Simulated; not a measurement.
**How MgTe absorbs and reflects light**

What colour and refractive index does MgTe have at this level of theory?

Main program and level: unnamed code; DFT, PBE, plane-wave PAW, default files, scalar-relativistic, independent-particle optical response without local fields.

## 1. Starting point

It takes space group F-43m (No. 216, cubic). Conventional cell: a = 6.464 Å, b = 6.464 Å, c = 6.464 Å, α = 90.00°, β = 90.00°, γ = 90.00°. Te has 4 Mg at 2.80 Å nearest. Nearest to Mg lie 4 Te at 2.80 Å. Farther neighbours and most contacts between anions are not listed.

Structure file:

```cif
data_structure
_symmetry_space_group_name_H-M 'P 1'
_symmetry_Int_Tables_number 1
_cell_length_a 4.5707
_cell_length_b 4.5707
_cell_length_c 4.5707
_cell_angle_alpha 60.000
_cell_angle_beta 60.000
_cell_angle_gamma 60.000
_cell_volume 67.52
loop_
_atom_site_label
_atom_site_type_symbol
_atom_site_fract_x
_atom_site_fract_y
_atom_site_fract_z
_atom_site_occupancy
Te1 Te 0.25000 0.25000 0.25000 1
Mg2 Mg 0.00000 0.00000 0.00000 1
```

## 2. Ground state and bands

The self-consistent density comes first; it also tells whether there is a gap, which decides the occupations and the need for a Drude term.

This step: DFT, PBE, plane-wave PAW, default files, scalar-relativistic, ground state.

Input file input.yaml:

```yaml
crystal:
  lattice:
    - [0.0, 3.2319988239, 3.2319988239]
    - [3.2319988239, 0.0, 3.2319988239]
    - [3.2319988239, 3.2319988239, 0.0]
  atoms:
    - { symbol: Te, position: [0.25, 0.25, 0.25] }
    - { symbol: Mg, position: [0.0, 0.0, 0.0] }
kpoints:
  mp_grid: { grid: [7, 7, 7] }
  band_path:
    path:
      - [[0.0, 0.0, 0.0], [0.5, 0.0, 0.5], [0.5, 0.25, 0.75], [0.375, 0.375, 0.75], [0.0, 0.0, 0.0], [0.5, 0.5, 0.5], [0.625, 0.25, 0.625], [0.5, 0.25, 0.75], [0.5, 0.5, 0.5], [0.375, 0.375, 0.75]]
      - [[0.625, 0.25, 0.625], [0.5, 0.0, 0.5]]
    npoints: 5
scf:
  occupations: { method: fermi_dirac, width: 0.05 }
  n_extra_bands: 6
hamiltonian:
  xc: pbe
  pseudopotentials: { kind: paw }
output:
  forces: true
  stress: true
  populations: true
  write_bands: true
```

The run is started by

```sh
dft run input.yaml --threads 4 --pin off --max-ram 8192MiB --backend cpu --events-out ev --progress --plain --runs-dir out
```

Numbers of over 12 decimals in the logs are rounded to 6 here.

Output:

```text
scf.n_extra_bands = 6 over 13 filled bands (N_el = 26.0): the run solves 19 bands
Engine: dft, x86_64-unknown-linux-gnu
Pseudopotentials: kind: paw
Pseudopotential: Te, paw, valence charge 16, recommended cutoff 420 eV (normal), Te.paw
Pseudopotential: Mg, paw, valence charge 10, recommended cutoff 420 eV (normal), Mg.paw
Functional definition: PBE
  parameter kappa = 0.804
  parameter beta = 0.066725
  exchange = pbe_x(kappa = kappa, mu = beta*pi^2/3)
  correlation = pbe_c(beta = beta)
Crystal: 2 atoms, lattice volume = 67.522 Å³
Basis set: ecut = 420 eV, 1363 PW (Γ), exchange–correlation on 64×64×64 points (8 copies of the dense FFT grid, shifted against one another)
Bands: 19, of which v1, the nominal top of the filled ones, is band 13 counted from 1 (12 counted from 0)
Symmetry: 24 space group operations
Space group: F-43m (ITA 216), of the structure as read, at distance tolerance 4.1e-5 Å
k-points: 20 of 343 (time reversal used)
Non-local potential: Te, projectors of the file, l = 0: 2, l = 1: 2, l = 2: 2, l = 3: 2
Non-local potential: Mg, projectors of the file, l = 0: 3, l = 1: 2, l = 2: 1
PAW form: soft (Blöchl's): semilocal exchange-correlation on the pseudo side does not see the compensation charge
PAW one-centre angular grid: Te, 590 points (default); XC on 64 Gauss nodes
PAW one-centre angular grid: Mg, 110 points (default); XC on 64 Gauss nodes
Initial density: superposition of atomic densities (neutral atoms: chi_scale 0, normalization atom), corrected by the library's trained network
Initial wavefunctions: pseudopotential atomic-orbital guess
Functional: x = pbe(κ = 0.804, μ = 0.219515), c = pbe(β = 0.066725)
SCF iter   1: F=—  HF=-8905.521499 eV  |F-HF|=—  |Δ(HF+E_count)|=         —  Δρ=8.74e-4  dr2=9.35e-4  ethr=1.77e-3  ⟨swp⟩=6.0  Hψ=2073  notcnv=0  defer=2
preconditioner: auto → none  [insulator: Δε(μ)=2.409 eV  Ē_g=10.298 eV  σ=0.050 eV  W_gap=1.00  n_scr=14 (ndim 8)  ℏωp=12.8 eV  f_vac=0.114  D(μ)=0.00/eV (n_scr^D=0)  ε∞_Penn≈2.5]
SCF iter   2: F=—  HF=-8905.520037 eV  |F-HF|=—  |Δ(HF+E_count)|=   1.46e-3  Δρ=3.47e-4  dr2=8.54e-5  ethr=3.60e-6  ⟨swp⟩=2.4  Hψ=794  notcnv=0  defer=2
SCF iter   3: F=—  HF=-8905.520024 eV  |F-HF|=—  |Δ(HF+E_count)|=   1.24e-5  Δρ=1.02e-4  dr2=5.32e-6  ethr=3.28e-7  ⟨swp⟩=2.0  Hψ=591  notcnv=0  defer=3
SCF iter   4: F=—  HF=-8905.520027 eV  |F-HF|=—  |Δ(HF+E_count)|=   2.40e-6  Δρ=4.47e-5  dr2=9.48e-7  ethr=2.05e-8  ⟨swp⟩=2.0  Hψ=531  notcnv=0  defer=2
iter 5 did not close the SCF: its close was put off for the readings that it lacked (scf_convergence_deferred on its scf_iter line)
SCF iter   5: F=-8905.520028 eV  HF=-8905.520028 eV  |F-HF|=3.79e-8  |Δ(HF+E_count)|=   1.46e-6  Δρ=8.85e-6  dr2=4.73e-8  ethr=3.65e-9  ⟨swp⟩=2.0  Hψ=431  notcnv=0  defer=2
SCF iter   6: F=-8905.520028 eV  HF=-8905.520028 eV  |F-HF|=1.14e-9  |Δ(HF+E_count)|=   6.43e-8  Δρ=9.44e-7  dr2=5.35e-10  ethr=1.82e-10  ⟨swp⟩=6.5  Hψ=1818  notcnv=0
SCF 1 converged in 6 iterations: F = -8905.520028 eV  dr2 = 5.35e-10
  greatest PAW one-centre occupation: 1.000 electrons in one spin orbital (limit 2), on the Mg atom at site 1 (counted from 0), in its partial waves of l = 0
NSCF: frozen V_eff on 52 k-points
SCF converged after 6 iterations
Free energy (F): -8905.520028 eV
Harris-Foulkes:  -8905.520028 eV  (|F-HF|=1.14e-9)
Internal energy: -8905.520028 eV  (E = F + TS)
E sigma→0 (E₀):  -8905.520028 eV
Fermi energy:    5.559512 eV
--- Per-component energies (eV) ---
  E_band       = -668.133134
  E_kinetic    = 256.340239
  E_local      = -3310.767824  (includes V_loc(G=0)·N_el)
  E_nonlocal   = -214.111126
  E_hartree    = 1575.876811
  E_xc         = -153.226615
  E_vxc        = -141.493592  (∫ρ·V_xc dr)
  E_paw        = -4955.787077  (= ΣΔE_a)
  E_vpaw       = -409.854619  (= ΣTr[D̂ρ^β])
  E_aug_tail   = -0.000212  (compensation charges beyond the density's cutoff)
  E_ewald      = -2103.844226
  E_smearing   = -0.000000  (= −TS)
  E_closure    = 0.000000  (closes the sum)
  Σ components = -8905.520028   (vs F -8905.520028, Δ=0.00e0)
--- Forces (eV/Å), atoms counted from 1 ---
  atom   1  Te     0.00000000     0.00000000     0.00000000
  atom   2  Mg     0.00000000    -0.00000000    -0.00000000
  max |Σ_I F_I| component: 1.48e-16 eV/Å
--- Stress (GPa, compression-positive) ---
        0.738014      -0.000000      -0.000000
        0.000000       0.738014       0.000000
       -0.000000       0.000000       0.738014
  P = ⅓ Tr σ = 0.7380 GPa (7.380 kbar)
--- Band table (eV; the first three rows and the last of 20) ---
  k-point 0: bands = [... 9 lower, -5.8818, 4.2999, 4.2999, 4.2999, 6.7203, 9.7726, 9.7726, 9.7726, ... 2 higher]
  k-point 1: bands = [... 9 lower, -5.7854, 3.3532, 4.2102, 4.2102, 7.4772, 9.7396, 9.9802, 9.9802, ... 2 higher]
  k-point 2: bands = [... 9 lower, -5.5477, 2.0318, 4.0301, 4.0301, 7.7283, 10.0765, 10.0765, 10.7443, ... 2 higher]
  k-point 19: bands = [... 9 lower, -5.1059, 1.5976, 2.3595, 3.1131, 8.5118, 9.8580, 10.8101, 11.2102, ... 2 higher]
--- Löwdin populations: 2 sites ---
  site symbol       q [e]
     0     Te     17.1696
     1     Mg      8.6863
  spilling = 0.005542 (of n_electrons = 26.000000)
```

Elapsed: 4.5 s, on 4 threads of AMD EPYC (Zen 3), shared host; peak memory 0.38 GiB.

Numbers from this step:

| Property | Result |
| --- | --- |
| free energy | -8905.5200 eV |
| Fermi energy | 5.560 eV |
| gap by band count | 2.420 eV |
| electrons | 26 |
| symmetry operations | 24 |
| pressure | 0.7380 GPa |
| gap on the k-mesh | 2.420 eV |
| volume | 67.52 Å³ |
| gap on the path | 2.420 eV |
| least direct gap on the path | 2.420 eV |

There is a gap, 2.42 eV on the path, so no carriers' term is needed. The cell is left with a pressure of 0.7 GPa, as it stands unrelaxed at this level.

Electronic bands along the path, in eV, zero at the Fermi level; v1 is the highest filled band, c1 the lowest empty one:

```csv
point,v4,v3,v2,v1,c1,c2,c3,c4
Γ,-11.44,-1.26,-1.26,-1.26,1.16,4.21,4.21,4.21
0.40 of the way,-11.20,-2.73,-1.75,-1.75,2.78,3.13,5.30,5.30
X,-10.65,-4.29,-2.43,-2.43,1.59,2.29,8.35,8.35
0.40 of the way,-10.65,-4.20,-2.65,-2.53,2.02,2.75,7.05,7.40
W,-10.65,-3.94,-3.12,-2.70,3.32,4.37,4.93,5.15
0.40 of the way,-10.66,-3.98,-3.14,-2.53,2.89,4.08,5.38,5.74
K,-10.67,-4.05,-3.19,-2.21,2.20,3.96,6.65,6.68
0.40 of the way,-10.94,-3.71,-2.59,-1.60,3.13,4.30,4.68,5.01
Γ,-11.44,-1.26,-1.26,-1.26,1.16,4.21,4.21,4.21
0.40 of the way,-11.26,-2.76,-1.42,-1.42,2.15,4.43,4.52,4.52
L,-10.86,-4.46,-1.68,-1.68,1.96,4.28,4.28,6.09
0.40 of the way,-10.80,-4.33,-2.32,-1.82,2.61,3.88,4.79,6.25
U,-10.67,-4.05,-3.19,-2.21,2.20,3.96,6.65,6.68
0.40 of the way,-10.66,-4.02,-3.16,-2.38,2.55,4.01,5.79,6.15
W,-10.65,-3.94,-3.12,-2.70,3.32,4.37,4.93,5.15
0.40 of the way,-10.72,-4.10,-2.93,-2.17,3.19,3.72,5.42,6.11
L,-10.86,-4.46,-1.68,-1.68,1.96,4.28,4.28,6.09
0.40 of the way,-10.80,-4.33,-2.32,-1.82,2.61,3.88,4.79,6.25
K,-10.67,-4.05,-3.19,-2.21,2.20,3.96,6.65,6.68
jump to U,-10.67,-4.05,-3.19,-2.21,2.20,3.96,6.65,6.68
0.40 of the way,-10.65,-4.19,-2.82,-2.35,1.91,2.92,7.50,7.52
X,-10.65,-4.29,-2.43,-2.43,1.59,2.29,8.35,8.35
```

The electronic bands as a text plot (rows in eV, shown from -9.3 to 6.7 only):

```
    6.4 | ++ ++     +   ++  ++  +    +   ++++ +++   +++++++ ++
    5.7 |   +        + +  ++  ++        +    ++ +  ++      ++
    5.0 |   +        ++   ++++++      ++    +    +++ ++   +
    4.4 |+++          ++    ++++++++++++++++ ++  +++   +++ ++
    3.7 | ++         +  ++    +++           +  ++   ++++  +  ++
    3.0 |   +++    +++++  ++++                   ++++++
    2.4 |    ++++++ +   ++    ++     +++   ++++++      + ++++++++
    1.7 | ++   +++++            +  ++   +++             +      ++
    1.1 |+                       ++
    0.4 |
   -0.3 |
   -0.9 |*                       **
   -1.6 | ***             *******  **********        ******
   -2.3 |    *******   ***  **  *           *****  ****   *******
   -2.9 |   *      *********  **     *       ********      *****
   -3.6 |    **             **        **
   -4.3 |      *************            *************************
   -4.9 |
   -5.6 |
   -6.3 |
   -6.9 |
   -7.6 |
   -8.3 |
   -8.9 |
         Γ       X    W  K        Γ      L     U  W     L   K|U X
```

## 3. Spectrum

With the density converged, the vertical transitions are summed over the zone.

This step: DFT, PBE, plane-wave PAW, default files, scalar-relativistic, independent-particle optical response without local fields.

input.yaml, the sections that differ from step 2:

```yaml
kpoints:
  mp_grid: { grid: [7, 7, 7] }
scf:
  occupations: { method: fixed }
output:
  optics:
    e_range: [0, 14]
    de: 0.05
    sigma: 0.1
    nscf_kmesh: { grid: [6, 6, 6] }
    bands: { spectra_wanted_up_to: 14 }
# crystal, hamiltonian: as in step 2
```

Output:

```text
[...]
Crystal: 2 atoms, lattice volume = 67.522 Å³
Basis set: ecut = 420 eV, 1363 PW (Γ)
Bands: 17, of which v1, the nominal top of the filled ones, is band 13 counted from 1 (12 counted from 0)
Symmetry: 24 space group operations
[...]
k-points: 20 of 343 (time reversal used)
[...]
SCF iter   1: F=—  HF=-8905.521687 eV  |F-HF|=—  |Δ(HF+E_count)|=         —  Δρ=8.65e-4  dr2=9.36e-4  ethr=1.77e-3  ⟨swp⟩=5.0  Hψ=1542  notcnv=0  defer=36
[...]
SCF iter   8: F=-8905.520046 eV  HF=-8905.520046 eV  |F-HF|=3.64e-12  |Δ(HF+E_count)|=    0.00e0  Δρ=2.73e-8  dr2=3.25e-13  ethr=1.00e-12  ⟨swp⟩=5.5  Hψ=1244  notcnv=0
SCF 1 converged in 8 iterations: F = -8905.520046 eV  dr2 = 3.25e-13
[...]
NSCF: frozen V_eff on 16 k-points
[...]
output.optics: what the bands over the 33 summed would add to eps1, eps2 and the energy-loss function is held between a lower and an upper bound (8 Lanczos steps). eps1, eps2 and their loss function (loss_summed_bands) are given on every row as the summed bands alone make them. Along an axis, on a row where the two bounds hold the loss function to about 1 % of the greater of itself and 0.5 % of |1/eps|, its cell (loss_completed) is given, with the completed eps1 and eps2 that it is formed of (a cell that is left empty reads nan in the table and null in the record). The two bounds hold it so along every axis on all 281 rows up to 14.000 eV. [rest of the remark cut]
SCF converged after 8 iterations
Free energy (F): -8905.520046 eV
[...]
Internal energy: -8905.520046 eV  (E = F + TS)
E sigma→0 (E₀):  -8905.520046 eV
Fermi energy:    4.299878 eV
[...]
--- Band table (eV; the first three rows and the last of 20) ---
  k-point 0: bands = [... 9 lower, -5.8817, 4.2999, 4.2999, 4.2999, 6.7203, 9.7727, 9.7727, 9.7727]
  k-point 1: bands = [... 9 lower, -5.7854, 3.3532, 4.2103, 4.2103, 7.4772, 9.7396, 9.9802, 9.9802]
  k-point 2: bands = [... 9 lower, -5.5476, 2.0318, 4.0301, 4.0301, 7.7283, 10.0765, 10.0765, 10.7443]
  k-point 19: bands = [... 9 lower, -5.1059, 1.5976, 2.3595, 3.1131, 8.5119, 9.8581, 10.8101, 11.2102]
```

Run time: 13 s. Hardware: 4 threads; peak memory 0.61 GiB; 44 s of CPU time.

Numbers from this step:

* electronic dielectric constant ε∞, mean over x, y and z (by symmetry where fewer were run): 6.053
* absorption onset, first axis (α over 10⁴ cm⁻¹, or the direct gap if that lies higher): 2.451 eV
* main peak of Im epsilon, first axis: 4.625 eV
* photocurrent from vertical transitions in a film 500 nm thick on a perfect mirror (two passes), AM1.5G, no front reflection, all carriers collected: 6.626 mA/cm²
* least direct gap on the mesh: 2.420 eV
* bands summed: 33
* spectra valid up to: 21.16 eV
* program's estimate of the k-sum error in Im epsilon: 0.34 %
* electrons in the f-sum: 11.17

Im ε, any direction against photon energy; read off at these points:

photon energy (eV), Im ε, any direction and a bar:
```
     2.00        0.0 
     2.50        0.4 
     3.00        1.1 #
     3.50        2.0 ###
     4.00        7.5 ##########
     4.50       17.5 ########################
     4.65       21.7 ##############################
     5.00       11.0 ###############
     5.50        6.4 #########
     6.00       10.0 ##############
     6.50        6.6 #########
     7.00        4.1 ######
     7.50        3.1 ####
     8.00        2.5 ###
     8.50        2.0 ###
     9.00        1.3 ##
     9.50        1.0 #
    10.00        0.9 #
    10.50        0.6 #
    11.00        0.5 #
    11.50        0.4 #
    12.00        0.4 #
    12.50        0.4 #
    13.00        0.4 #
    13.50        0.4 #
    14.00        0.3
```

Table of Re ε, any direction by photon energy:

| photon energy (eV) | Re ε, any direction |
| --- | --- |
| 0.0 | 6.05 |
| 0.5 | 6.11 |
| 1.0 | 6.28 |
| 1.5 | 6.60 |
| 2.0 | 7.18 |
| 2.5 | 8.43 |
| 3.0 | 9.40 |
| 3.5 | 12.4 |
| 4.0 | 11.8 |
| 4.5 | 12.3 |
| 5.0 | -2.64 |
| 5.5 | 1.19 |
| 6.0 | -0.176 |
| 6.5 | -4.11 |
| 7.0 | -3.63 |
| 7.5 | -2.62 |
| 8.0 | -2.26 |
| 8.5 | -2.03 |
| 9.0 | -1.75 |
| 9.5 | -1.39 |
| 10.0 | -1.03 |
| 10.5 | -0.887 |
| 11.0 | -0.577 |
| 11.5 | -0.333 |
| 12.0 | -0.188 |
| 12.5 | -0.0534 |
| 13.0 | -0.0111 |
| 13.5 | 0.0481 |
| 14.0 | 0.234 |

The loss function −Im 1/ε at q → 0, any direction has structure finer than the step of the table below, so its rows give means over 0.5 eV, whole bins alone (the curve runs from 0 to 14 eV). Peaks (eV: height): 13.75: 2.85.

Loss function −Im 1/ε at q → 0, any direction against energy loss; means over each step:

energy loss (eV), loss function −Im 1/ε at q → 0, any direction and a bar:
```
      2.0       0.00 
      2.5       0.00 
      3.0       0.01 
      3.5       0.02 
      4.0       0.04 
      4.5       0.04 
      5.0       0.09 #
      5.5       0.13 ##
      6.0       0.10 #
      6.5       0.11 #
      7.0       0.14 ##
      7.5       0.19 ##
      8.0       0.22 ###
      8.5       0.24 ###
      9.0       0.28 ###
      9.5       0.35 ####
     10.0       0.46 #####
     10.5       0.53 ######
     11.0       0.86 ##########
     11.5       1.44 #################
     12.0       1.94 ######################
     12.5       2.30 ###########################
     13.0       2.40 ############################
     13.5       2.59 ##############################
```

Values under 1 per cm are given as 1. Table of absorption coefficient, any direction by photon energy:

| photon energy (eV) | absorption coefficient, any direction (1/cm) |
| --- | --- |
| 0.000 | 1 |
| 0.500 | 1 |
| 1.000 | 1 |
| 1.500 | 1 |
| 2.000 | 1 |
| 2.500 | 15764 |
| 3.000 | 53046 |
| 3.500 | 1.0e5 |
| 4.000 | 4.2e5 |
| 4.500 | 9.7e5 |
| 5.000 | 1.3e6 |
| 5.500 | 9.1e5 |
| 6.000 | 1.4e6 |
| 6.500 | 1.6e6 |
| 7.000 | 1.5e6 |
| 7.500 | 1.4e6 |
| 8.000 | 1.4e6 |
| 8.500 | 1.3e6 |
| 9.000 | 1.3e6 |
| 9.500 | 1.2e6 |
| 10.000 | 1.1e6 |
| 10.500 | 1.1e6 |
| 11.000 | 9.1e5 |
| 11.500 | 7.7e5 |
| 12.000 | 7.0e5 |
| 12.500 | 6.1e5 |
| 13.000 | 6.0e5 |
| 13.500 | 5.7e5 |
| 14.000 | 4.1e5 |

The refractive index n and extinction k by photon energy:

| photon energy (eV) | n | k |
| --- | --- | --- |
| 0.0 | 2.46 | 0 |
| 0.5 | 2.47 | 0 |
| 1.0 | 2.51 | 0 |
| 1.5 | 2.57 | 0 |
| 2.0 | 2.68 | 0 |
| 2.5 | 2.90 | 0.0622 |
| 3.0 | 3.07 | 0.174 |
| 3.5 | 3.54 | 0.286 |
| 4.0 | 3.58 | 1.04 |
| 4.5 | 4.10 | 2.14 |
| 5.0 | 2.09 | 2.64 |
| 5.5 | 1.97 | 1.64 |
| 6.0 | 2.21 | 2.25 |
| 6.5 | 1.35 | 2.43 |
| 7.0 | 0.951 | 2.13 |
| 7.5 | 0.858 | 1.83 |
| 8.0 | 0.742 | 1.67 |
| 8.5 | 0.630 | 1.56 |
| 9.0 | 0.476 | 1.41 |
| 9.5 | 0.413 | 1.25 |
| 10.0 | 0.428 | 1.10 |
| 10.5 | 0.304 | 0.990 |
| 11.0 | 0.297 | 0.816 |
| 11.5 | 0.324 | 0.662 |
| 12.0 | 0.383 | 0.579 |
| 12.5 | 0.424 | 0.483 |
| 13.0 | 0.446 | 0.458 |
| 13.5 | 0.469 | 0.414 |
| 14.0 | 0.563 | 0.287 |

At chosen wavelengths:

```csv
wavelength (nm),n,k,R (%),1/α
800,2.58,0.000,19.5,over 1 mm
532,2.81,0.005,22.6,8.7 µm
450,2.97,0.134,24.7,268 nm
365,3.37,0.244,29.6,119 nm
308,3.61,1.055,35.4,23 nm
248,2.09,2.646,49.5,7.5 nm
193,1.45,2.501,52.7,6.1 nm
```

Rows near the edge hang on the gap, which this functional as a rule makes too small, and phonon-assisted absorption is left out.

Through 1 µm of it, D65 light comes out yellow (x = 0.460, y = 0.504; 55 % transmitted). A larger true gap would move the edge to shorter wavelengths and change the colour.

The f-sum over the summed bands holds 11.2 of the cell's 26 electrons outside the frozen cores, 18 of which lie in bands more than 12 eV below the Fermi level, whose transitions come at higher energies. Up to 14 eV the strength has a mean oscillator energy of 5.6 eV, close to the main peak.

## 4. Outcome

```
gap on the path                                                                                                                                     : 2.42 eV
least direct gap on the path                                                                                                                        : 2.42 eV
electronic dielectric constant ε∞, mean over x, y and z (by symmetry where fewer were run) (independent particles)                                  : 6.05
absorption onset, first axis (α over 10⁴ cm⁻¹, or the direct gap if that lies higher)                                                               : 2.45 eV
main peak of Im epsilon, first axis                                                                                                                 : 4.63 eV
photocurrent from vertical transitions in a film 500 nm thick on a perfect mirror (two passes), AM1.5G, no front reflection, all carriers collected : 6.63 mA/cm²
```

At this level (PBE, independent particles) MgTe has ε∞ = 6.05 and n = 2.49 at 1550 nm; absorption sets in near 2.5 eV, and Im ε peaks at 4.6 eV. The gap on the path is direct, 2.42 eV. The absorption coefficient passes 10⁴ cm⁻¹ at 2.45 eV, inside the visible range. Distinct maxima of Im ε, read by a parabola through the highest points, lie at 4.63 eV (22) and 6.05 eV (10). The f-sum over the summed bands holds 11.2 of the cell's 26 electrons outside the frozen cores, 18 of which lie in bands more than 12 eV below the Fermi level, whose transitions come at higher energies. Up to 14 eV the strength has a mean oscillator energy of 5.6 eV, close to the main peak. Through 1 µm of it, D65 light comes out yellow (x = 0.460, y = 0.504; 55 % transmitted). A larger true gap would move the edge to shorter wavelengths and change the colour. Excitons and phonon-assisted transitions are missing, and so are local fields; PBE gaps are as a rule too small, which pulls the onset down and ε∞ up. In the base run ε includes the program's bounded estimate of what the bands above those summed add. Spin-orbit coupling is left out although heavy atoms are present.

[Logs are printed without paths, hosts, clocks, repeated set-up lines and the standing remarks that a program may print on its own settings, such as how far it seeks lower states.]

[Hosts, paths, dates, database ids (printed as entryN), source tags and the programs' standing remarks are cut or masked in the printed files.]
